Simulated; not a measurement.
# Moving the knobs of a GW run on CsPbBr3 (Pm-3m)

A base run on CsPbBr3 (Pm-3m), then changed inputs.

Method: G0W0 on PBE, plane waves, PAW; PAW set soft_1.

## (1) The starting structure

The structure is cubic, space group Pm-3m (No. 221). Conventional cell: a = 5.949 Å, b = 5.949 Å, c = 5.949 Å, α = 90.00°, β = 90.00°, γ = 90.00°. Nearest to Cs lie 12 Br at 4.21 Å. Pb has 6 Br at 2.97 Å nearest. Nearest to Br lie 2 Pb at 2.97 Å and 4 Cs at 4.21 Å. Farther neighbours and most contacts between anions are not listed.

The cell and positions are those that the Materials Project relaxed with its own functionals (PBE, PBE+U or r2SCAN), kept fixed. Spin-orbit coupling is left out unless a step names it.

## (2) The base run: 2×2×2 mesh, 477 empty bands, screening to 100 eV, PAW set soft_1 files

G0W0 replaces the xc potential by the self-energy, built once from these orbitals. Only a window of levels is corrected, while the sums run over the empty bands that the input names. This step takes PAW set soft_1 files.

The input, input.yaml:

```yaml
crystal:
  lattice:
    - [5.94863082, 0.0, 0.0]
    - [0.0, 5.94863082, 0.0]
    - [0.0, 0.0, 5.94863082]
  atoms:
    - { symbol: Cs, position: [0.0, 0.0, 0.0] }
    - { symbol: Pb, position: [0.5, 0.5, 0.5] }
    - { symbol: Br, position: [0.5, 0.5, 0.0] }
    - { symbol: Br, position: [0.5, 0.0, 0.5] }
    - { symbol: Br, position: [0.0, 0.5, 0.5] }
kpoints:
  mp_grid: { grid: [2, 2, 2] }
hamiltonian:
  xc: pbe
  pseudopotentials: { kind: paw, paw: { folder: soft_1 } }
scf:
  occupations: { method: fixed }
gw:
  n_empty_bands: 477
  ecut_chi: 100
  qp_bands: [v2, c2]
  qp_kpoints: band_edges
  screening: { model: contour_deformation }
```

On the command line:

```sh
$ dft run input.yaml --threads 2 --pin off --max-ram 92160MiB --backend cuda --events-out ev --progress --plain --runs-dir out --devices 1 --max-vram 13GiB
```

Numbers of over 12 decimals in the logs are rounded to 6 here.

Output:

```text
GPUs: using 1 of 1 available (devices: 1).
Engine: dft, x86_64-unknown-linux-gnu
Pseudopotentials: kind: paw
Pseudopotential: Cs, paw, valence charge 9, recommended cutoff 420 eV (normal), soft_1/Cs.paw
Pseudopotential: Pb, paw, valence charge 14, recommended cutoff 420 eV (normal), soft_1/Pb.paw
Pseudopotential: Br, paw, valence charge 7, recommended cutoff 420 eV (normal), soft_1/Br.paw
Functional definition: PBE
  parameter kappa = 0.804
  parameter beta = 0.066725
  exchange = pbe_x(kappa = kappa, mu = beta*pi^2/3)
  correlation = pbe_c(beta = beta)
device memory: the entry about to start is reckoned to put 1.3 GiB on a device that reports 52.5 GiB free (of which the cap on the GPU budget leaves the run 13.0 GiB)
GPU FFT provider: cuFFT
GPU libraries: cuBLAS 13.8.2, cuFFT 12.4.0, cuSOLVER 12.3.4
Crystal: 5 atoms, lattice volume = 210.499 Å³
Basis set: ecut = 420 eV, 4067 PW (Γ)
Bands: 27, of which v1, the nominal top of the filled ones, is band 22 counted from 1 (21 counted from 0)
Symmetry: 48 space group operations
Space group: Pm-3m (ITA 221), of the structure as read, at distance tolerance 5.9e-5 Å
k-points: 4 of 8
Non-local potential: Cs, projectors of the file, l = 0: 3, l = 1: 2, l = 2: 2, l = 3: 2
Non-local potential: Pb, projectors of the file, l = 0: 2, l = 1: 2, l = 2: 2, l = 3: 1
Non-local potential: Br, projectors of the file, l = 0: 2, l = 1: 2, l = 2: 2
PAW form: soft (Blöchl's): semilocal exchange-correlation on the pseudo side does not see the compensation charge
PAW one-centre angular grid: Cs, 194 points (default); XC on 64 Gauss nodes
PAW one-centre angular grid: Pb, 590 points (default); XC on 64 Gauss nodes
PAW one-centre angular grid: Br, 110 points (default); XC on 64 Gauss nodes
Initial density: superposition of atomic densities (chi_scale 0.1, normalization cell, long waves kept (reshape's long-wave potential 0.01 eV rms))
Initial wavefunctions: pseudopotential atomic-orbital guess
GPU buffer pool allocated for 64000 grid points (all kernels)
GPU transforms: local potential and band sums: pruned to the plane-wave sphere, on 40×40×40
Functional: x = pbe(κ = 0.804, μ = 0.219515), c = pbe(β = 0.066725)
SCF iter   1: F=—  HF=-25936.291052 eV  |F-HF|=—  |Δ(HF+E_count)|=         —  Δρ=1.93e-2  dr2=2.09e0  ethr=3.10e-3  ⟨swp⟩=5.0  Hψ=446  notcnv=0  defer=6
preconditioner: auto → Resta (q_TF=auto, 2.102 Å⁻¹)  ε∞=2.9  [insulator: Δε(μ)=1.612 eV  Ē_g=12.071 eV  n_scr=26 (ndim 8)  ℏωp=16.6 eV  f_vac=0.013  ε∞_Penn≈2.9]
SCF iter   2: F=—  HF=-25935.597680 eV  |F-HF|=—  |Δ(HF+E_count)|=   6.93e-1  Δρ=1.04e-2  dr2=7.57e-1  ethr=3.10e-3  ⟨swp⟩=2.8  Hψ=157  notcnv=0  defer=8
[...]
NSCF: frozen V_eff on 4 k-points
G₀W₀ screening: q 1/4
[... further progress lines ...]
SCF converged after 8 iterations
Free energy (F): -25935.247818 eV
Harris-Foulkes:  -25935.247818 eV  (|F-HF|=5.26e-9)
Internal energy: -25935.247818 eV  (E = F + TS)
E sigma→0 (E₀):  -25935.247818 eV
Fermi energy:    3.330372 eV
--- Per-component energies (eV) ---
  E_band       = -252.382082
  E_kinetic    = 831.632814
  E_local      = -2598.532676  (includes V_loc(G=0)·N_el)
  E_nonlocal   = 481.889897
  E_hartree    = 960.977672
  E_xc         = -978.795052
  E_vxc        = -605.021032  (∫ρ·V_xc dr)
  E_paw        = -22389.716630  (= ΣΔE_a)
  E_vpaw       = -284.307076  (= ΣTr[D̂ρ^β])
  E_aug_tail   = -0.000017  (compensation charges beyond the density's cutoff)
  E_ewald      = -2242.703825
  E_smearing   = -0.000000  (= −TS)
  E_closure    = 0.000000  (closes the sum)
  Σ components = -25935.247818   (vs F -25935.247818, Δ=0.00e0)
--- Band table (eV) ---
  k-point 0: bands = [... 18 lower, 1.4815, 1.5826, 1.5826, 1.5826, 6.5301, 7.6921, 7.6921, 8.4168, ... 1 higher]
  k-point 1: bands = [... 18 lower, 1.3637, 1.4888, 1.4888, 2.0553, 5.9149, 7.9452, 8.5558, 8.6189, ... 1 higher]
  k-point 2: bands = [... 18 lower, 1.2730, 1.3299, 1.9278, 2.7028, 5.4648, 5.4648, 8.2113, 8.6777, ... 1 higher]
  k-point 3: bands = [... 18 lower, 1.9386, 1.9386, 1.9386, 3.3304, 4.9529, 4.9529, 4.9529, 8.0191, ... 1 higher]
--- G₀W₀: contour deformation, 6 samples at zero and on the imaginary axis and 1 off it, 8 q-points, 477 empty bands' worth ---
  eigenvalues of the whole cell's RPA ε∞ on this k-mesh (on a slab, of 1 + 4πα/V) = 9.8729, 9.8729, 9.8729; static W/v taken at q = 0 is 0.101287
  bands read: the sum over 499 bands ends inside a degenerate multiplet in 3 slots, whose members it reads at an even weight; the widest, k=0: bands 498 to 500 (counted from 1) at 2/3 each
  gw.qp_kpoints: band_edges: 4 of 4 stored k-points solved, in 1 pass; an edge of the gap read off the rows below is read off those points alone
    ik  band        ε_KS         Σx   Σc(E_QP)       V_xc       Z   E_QP_lin       E_QP  E_QP is
     0    21      1.5826   -19.2189     2.9306   -15.3347  0.7225     0.5885     0.6290  root
     0    22      1.5826   -19.2189     2.9306   -15.3347  0.7225     0.5885     0.6290  root
     0    23      6.5301    -3.5303    -3.4674    -7.0404  0.7949     6.5728     6.5727  root
     0    24      7.6921    -3.2748    -3.4736    -6.9221  0.7934     7.8666     7.8657  root
     1    21      1.4888   -18.9519     2.9724   -14.9998  0.7212     0.4651     0.5092  root
     1    22      2.0553   -19.8829     2.3302   -16.7652  0.7340     1.2438     1.2678  root
     1    23      5.9149    -8.9216    -3.7841   -13.1179  0.7550     6.3326     6.3271  root
     1    24      7.9452    -4.4512    -3.5702    -8.2259  0.7861     8.1508     8.1496  root
[...]
3    21      1.9386   -19.5597     2.9060   -15.6935  0.7255     0.9385     0.9784  root
     3    22      3.3304   -19.8145     1.6256   -17.5470  0.7495     2.6752     2.6885  root
     3    23      4.9529    -7.6181    -3.6190   -11.5485  0.7679     5.2670     5.2643  root
     3    24      4.9529    -7.6181    -3.6190   -11.5485  0.7679     5.2670     5.2643  root
```

It took 8.7 s on 1 × NVIDIA H100 80GB HBM3 (shared by 6 runs) with 2 threads of AMD EPYC 7R13 (Zen 3), shared host; peak memory 1.4 GiB.

In the SCF lines HF is the Harris–Foulkes energy and dr2 the Hartree energy of the density residual, in eV; the loop may stop once dr2 is under the threshold and the program's other checks hold. Hψ counts applications of the Hamiltonian.

Numbers from this step:

```yaml
bands_summed: 499
rpa_eps_infinity_on_this_mesh_eigenvalues: 9.873, 9.873, 9.873
plane_waves_in_the_screening_matrix: 461
q_points_in_the_mesh: 8
g0w0_gap_on_the_mesh: 2.576 eV
k_of_the_valence_top: -0.5, -0.5, -0.5
k_of_the_conduction_bottom: -0.5, -0.5, -0.5
starting_gap_on_the_mesh: 1.622 eV
z_at_the_valence_top: 0.7495
z_at_the_conduction_bottom: 0.7679
least_direct_g0w0_gap_on_the_computed_points: 2.576 eV
```

The gap on the mesh goes from 1.62 eV to 2.58 eV, a correction of +0.95 eV. Between the two edge states, bare exchange in place of the xc potential would open the gap by 6.20 eV, and correlation takes back 5.24 eV.

## (3) Variant: potentials

Other atomic data (norm-conserving) test the pseudisation: the cutoff goes from 420 to 850 eV, with the same valence electrons.

This step: G0W0 on PBE, plane waves, norm-conserving pseudopotentials.

input.yaml, as its differences from that of step 2:

```diff
@@ -15,3 +15,3 @@
   xc: pbe
-  pseudopotentials: { kind: paw, paw: { folder: soft_1 } }
+  pseudopotentials: { kind: nc }
 scf:
```

Output:

```text
GPUs: using 1 of 1 available (devices: 1).
[...]
GPU FFT provider: cuFFT
GPU libraries: cuBLAS 13.8.2, cuFFT 12.4.0, cuSOLVER 12.3.4
Crystal: 5 atoms, lattice volume = 210.499 Å³
Basis set: ecut = 850 eV, 11753 PW (Γ)
Bands: 27, of which v1, the nominal top of the filled ones, is band 22 counted from 1 (21 counted from 0)
[... 1 set-up line as in the run before ...]
[...]
k-points: 4 of 8
[...]
GPU buffer pool allocated for 216000 grid points (all kernels)
[...]
SCF iter   1: F=—  HF=-4143.227414 eV  |F-HF|=—  |Δ(HF+E_count)|=         —  Δρ=1.87e-2  dr2=2.25e0  ethr=3.10e-3  ⟨swp⟩=5.0  Hψ=474  notcnv=0  defer=8
[...]
SCF iter   7: F=-4142.069271 eV  HF=-4142.069271 eV  |F-HF|=3.22e-8  |Δ(HF+E_count)|=   9.14e-7  Δρ=4.04e-6  dr2=2.91e-8  ethr=2.27e-10  ⟨swp⟩=12.5  Hψ=580  notcnv=0
SCF 1 converged in 7 iterations: F = -4142.069271 eV  dr2 = 2.91e-8
[...]
0    21      1.6171   -19.1684     2.9165   -15.3307  0.7221     0.6586     0.6960  root
     0    22      1.6171   -19.1684     2.9165   -15.3307  0.7221     0.6586     0.6960  root
     0    23      6.5639    -3.5130    -3.4700    -7.0267  0.7947     6.6077     6.6076  root
     0    24      7.7294    -3.1656    -3.4730    -6.8152  0.7931     7.9068     7.9059  root
     1    21      1.5235   -18.9013     2.9585   -14.9946  0.7208     0.5346     0.5753  root
     1    22      2.0871   -19.8334     2.3202   -16.7603  0.7336     1.3125     1.3342  root
     1    23      5.9350    -8.8990    -3.7779   -13.1123  0.7548     6.3766     6.3704  root
     1    24      7.9799    -4.4027    -3.5725    -8.1841  0.7858     8.1900     8.1888  root
[...]
3    21      1.9737   -19.5085     2.8908   -15.6916  0.7250     1.0109     1.0475  root
     3    22      3.3598   -19.7561     1.6173   -17.5391  0.7491     2.7487     2.7602  root
     3    23      4.9757    -7.5892    -3.6126   -11.5317  0.7677     5.3088     5.3057  root
     3    24      4.9757    -7.5892    -3.6126   -11.5317  0.7677     5.3088     5.3057  root
[key lines of the parts left out:]
SCF converged after 7 iterations
Free energy (F): -4142.069271 eV
Fermi energy:    3.359850 eV
```

It took 21 s on 1 × NVIDIA H100 80GB HBM3 (shared by 6 runs) with 2 threads; peak memory 1.8 GiB.

The G0W0 gap on the mesh is 2.545 eV.

Against the base:

| setting | base | variant |
| --- | --- | --- |
| files | PAW set soft_1 | norm-conserving |

| quantity | variant | base |
| --- | --- | --- |
| starting gap on the mesh | 1.616 | 1.622 |
| G0W0 gap on the mesh | 2.545 | 2.576 |
| least direct G0W0 gap on the computed points | 2.545 | 2.576 |
| Z at the valence top | 0.749 | 0.749 |
| Z at the conduction bottom | 0.768 | 0.768 |

## (4) Variant: potentials

This step: G0W0 on PBE, plane waves, PAW.

input.yaml, as its differences from that of step 3:

```diff
@@ -15,3 +15,3 @@
   xc: pbe
-  pseudopotentials: { kind: nc }
+  pseudopotentials: { kind: paw, source: dft }
 scf:
```

Output:

```text
GPUs: using 1 of 1 available (devices: 1).
[...]
GPU FFT provider: cuFFT
GPU libraries: cuBLAS 13.8.2, cuFFT 12.4.0, cuSOLVER 12.3.4
Crystal: 5 atoms, lattice volume = 210.499 Å³
Basis set: ecut = 680 eV, 8385 PW (Γ)
Bands: 50, of which v1, the nominal top of the filled ones, is band 41 counted from 1 (40 counted from 0)
[... 1 set-up line as in the run before ...]
[...]
k-points: 4 of 8
[...]
GPU buffer pool allocated for 157464 grid points (all kernels)
[...]
SCF iter   1: F=—  HF=-39407.956309 eV  |F-HF|=—  |Δ(HF+E_count)|=         —  Δρ=3.47e-2  dr2=4.38e0  ethr=3.10e-3  ⟨swp⟩=8.5  Hψ=843  notcnv=0  defer=29
[...]
SCF iter   9: F=-39405.934364 eV  HF=-39405.934364 eV  |F-HF|=1.43e-8  |Δ(HF+E_count)|=   7.26e-8  Δρ=1.51e-6  dr2=1.23e-8  ethr=1.22e-10  ⟨swp⟩=6.0  Hψ=536  notcnv=0
SCF 1 converged in 9 iterations: F = -39405.934364 eV  dr2 = 1.23e-8
[...]
0    40      2.8625   -19.2228     2.9224   -15.3362  0.7230     1.8566     1.8983  root
     0    41      2.8625   -19.2228     2.9224   -15.3362  0.7230     1.8566     1.8983  root
     0    42      7.8111    -3.5182    -3.4719    -7.0336  0.7951     7.8545     7.8545  root
     0    43      8.9721    -3.2676    -3.4738    -6.9167  0.7936     9.1482     9.1474  root
     1    40      2.7688   -18.9560     2.9644   -15.0014  0.7218     1.7335     1.7788  root
     1    41      3.3359   -19.8743     2.3307   -16.7589  0.7345     2.5274     2.5512  root
     1    42      7.1978    -8.9215    -3.8035   -13.1212  0.7553     7.5989     7.5939  root
     1    43      9.2257    -4.4422    -3.5740    -8.2199  0.7865     9.4306     9.4294  root
[...]
3    40      3.2189   -19.5634     2.8968   -15.6958  0.7261     2.2069     2.2481  root
     3    41      4.6138   -19.7892     1.6271   -17.5306  0.7498     3.9694     3.9823  root
     3    42      6.2353    -7.6175    -3.6363   -11.5521  0.7681     6.5363     6.5337  root
     3    43      6.2353    -7.6175    -3.6363   -11.5521  0.7681     6.5363     6.5337  root
[key lines of the parts left out:]
SCF converged after 9 iterations
Free energy (F): -39405.934364 eV
Fermi energy:    4.613769 eV
```

Elapsed: 24 s, on 1 × NVIDIA H100 80GB HBM3 (shared by 6 runs) with 2 threads; peak memory 1.8 GiB; 25 s of CPU time.

The G0W0 gap on the mesh is 2.551 eV.

Against the base:

| setting | base | variant |
| --- | --- | --- |
| files | PAW set soft_1 | hard PAW |

| quantity | variant | base |
| --- | --- | --- |
| starting gap on the mesh | 1.622 | 1.622 |
| G0W0 gap on the mesh | 2.551 | 2.576 |
| least direct G0W0 gap on the computed points | 2.551 | 2.576 |
| Z at the valence top | 0.750 | 0.749 |
| Z at the conduction bottom | 0.768 | 0.768 |

## (5) Variant: frequency model

A plasmon pole stands in for the full frequency dependence of the screening; this run shows what that costs in accuracy.

This step: G0W0 on PBE, plane waves, PAW; PAW set soft_1.

input.yaml, as its differences from that of step 4:

```diff
@@ -15,3 +15,3 @@
   xc: pbe
-  pseudopotentials: { kind: paw, source: dft }
+  pseudopotentials: { kind: paw, paw: { folder: soft_1 } }
 scf:
@@ -23,2 +23,2 @@
   qp_kpoints: band_edges
-  screening: { model: contour_deformation }
+  screening: { model: godby_needs }
```

Output:

```text
GPUs: using 1 of 1 available (devices: 1).
[...]
GPU FFT provider: cuFFT
GPU libraries: cuBLAS 13.8.2, cuFFT 12.4.0, cuSOLVER 12.3.4
Crystal: 5 atoms, lattice volume = 210.499 Å³
Basis set: ecut = 420 eV, 4067 PW (Γ)
Bands: 27, of which v1, the nominal top of the filled ones, is band 22 counted from 1 (21 counted from 0)
[... 1 set-up line as in the run before ...]
[...]
k-points: 4 of 8
[...]
GPU buffer pool allocated for 64000 grid points (all kernels)
[...]
SCF iter   1: F=—  HF=-25936.291052 eV  |F-HF|=—  |Δ(HF+E_count)|=         —  Δρ=1.93e-2  dr2=2.09e0  ethr=3.10e-3  ⟨swp⟩=5.0  Hψ=446  notcnv=0  defer=6
[...]
SCF iter   8: F=-25935.247818 eV  HF=-25935.247818 eV  |F-HF|=5.26e-9  |Δ(HF+E_count)|=   1.65e-7  Δρ=1.56e-6  dr2=5.42e-9  ethr=2.27e-10  ⟨swp⟩=12.2  Hψ=467  notcnv=0
SCF 1 converged in 8 iterations: F = -25935.247818 eV  dr2 = 5.42e-9
[...]
0    21      1.5826   -19.2189     2.9139   -15.3347  0.7639     0.6010     0.6123  root
     0    22      1.5826   -19.2189     2.9139   -15.3347  0.7639     0.6010     0.6123  root
     0    23      6.5301    -3.5303    -3.4568    -7.0404  0.8254     6.5834     6.5834  root
     0    24      7.6921    -3.2748    -3.4575    -6.9221  0.8255     7.8822     7.8818  root
     1    21      1.4888   -18.9519     2.9461   -14.9998  0.7642     0.4698     0.4829  root
     1    22      2.0553   -19.8829     2.3632   -16.7652  0.7685     1.2948     1.3008  root
     1    23      5.9149    -8.9216    -3.7186   -13.1179  0.7914     6.3951     6.3926  root
     1    24      7.9452    -4.4512    -3.5427    -8.2259  0.8190     8.1775     8.1771  root
[...]
3    21      1.9386   -19.5597     2.9014   -15.6935  0.7639     0.9634     0.9739  root
     3    22      3.3304   -19.8145     1.6985   -17.5470  0.7788     2.7584     2.7614  root
     3    23      4.9529    -7.6181    -3.5762   -11.5485  0.7991     5.3082     5.3071  root
     3    24      4.9529    -7.6181    -3.5762   -11.5485  0.7991     5.3082     5.3071  root
[key lines of the parts left out:]
SCF converged after 8 iterations
Free energy (F): -25935.247818 eV
Fermi energy:    3.330372 eV
```

Wall time 9.8 s (1 × NVIDIA H100 80GB HBM3 (shared by 6 runs) with 2 threads); peak memory 1.4 GiB.

The G0W0 gap on the mesh is 2.546 eV.

Against the base:

| setting | base | variant |
| --- | --- | --- |
| frequency model | contour deformation | plasmon pole |

| quantity | variant | base |
| --- | --- | --- |
| starting gap on the mesh | 1.622 | 1.622 |
| G0W0 gap on the mesh | 2.546 | 2.576 |
| least direct G0W0 gap on the computed points | 2.546 | 2.576 |
| Z at the valence top | 0.779 | 0.749 |
| Z at the conduction bottom | 0.799 | 0.768 |

## (6) Results

```yaml
base: 2.58 eV, 8.7 s
potentials: 2.55 eV, 21 s
potentials: 2.55 eV, 24 s
frequency_model: 2.55 eV, 9.8 s
```

In words: Potentials: the gap moves by −0.03 eV and the time by a factor of 2.4 (the plane-wave cutoff goes from 420 to 850 eV). Potentials: the gap moves by −0.02 eV and the time by a factor of 2.7 (the plane-wave cutoff goes from 420 to 680 eV). Frequency model: the gap moves by −0.03 eV. All runs here use a coarse mesh and modest cutoffs; they test settings and are not final values. The 2×2×2 mesh is coarse for this cell (its supercell is 12 Å along the shortest edge). The RPA ε∞ on it, from the PBE start, is 9.87; such meshes misread the long-range screening, most where the gap is narrow. Where an edge is built on 6p states of lead, bismuth or thallium, scalar-relativistic gaps usually stand too wide, by a few tenths to over one eV. This is the ideal cubic cell; many perovskites, halides above all, are cubic only on average, and local tilts or off-centring can widen the gap. The many-body steps are scalar-relativistic: spin-orbit coupling is not in them.

[Paths, hosts, dates, memory and timing lines, banners, echoed tables and standing remarks are left out of the program output.]

[Logs are printed without paths, hosts, clocks, repeated set-up lines and the standing remarks that a program may print on its own settings, such as how far it seeks lower states.]

[Runs of the session that timed out or met a known fault of the program may be left out.]

[Cells called generated may have been cut or substituted from an entry of the Crystallography Open Database or the Materials Project.]

[Hosts, paths, dates, database ids (printed as entryN), source tags and the programs' standing remarks are cut or masked in the printed files.]
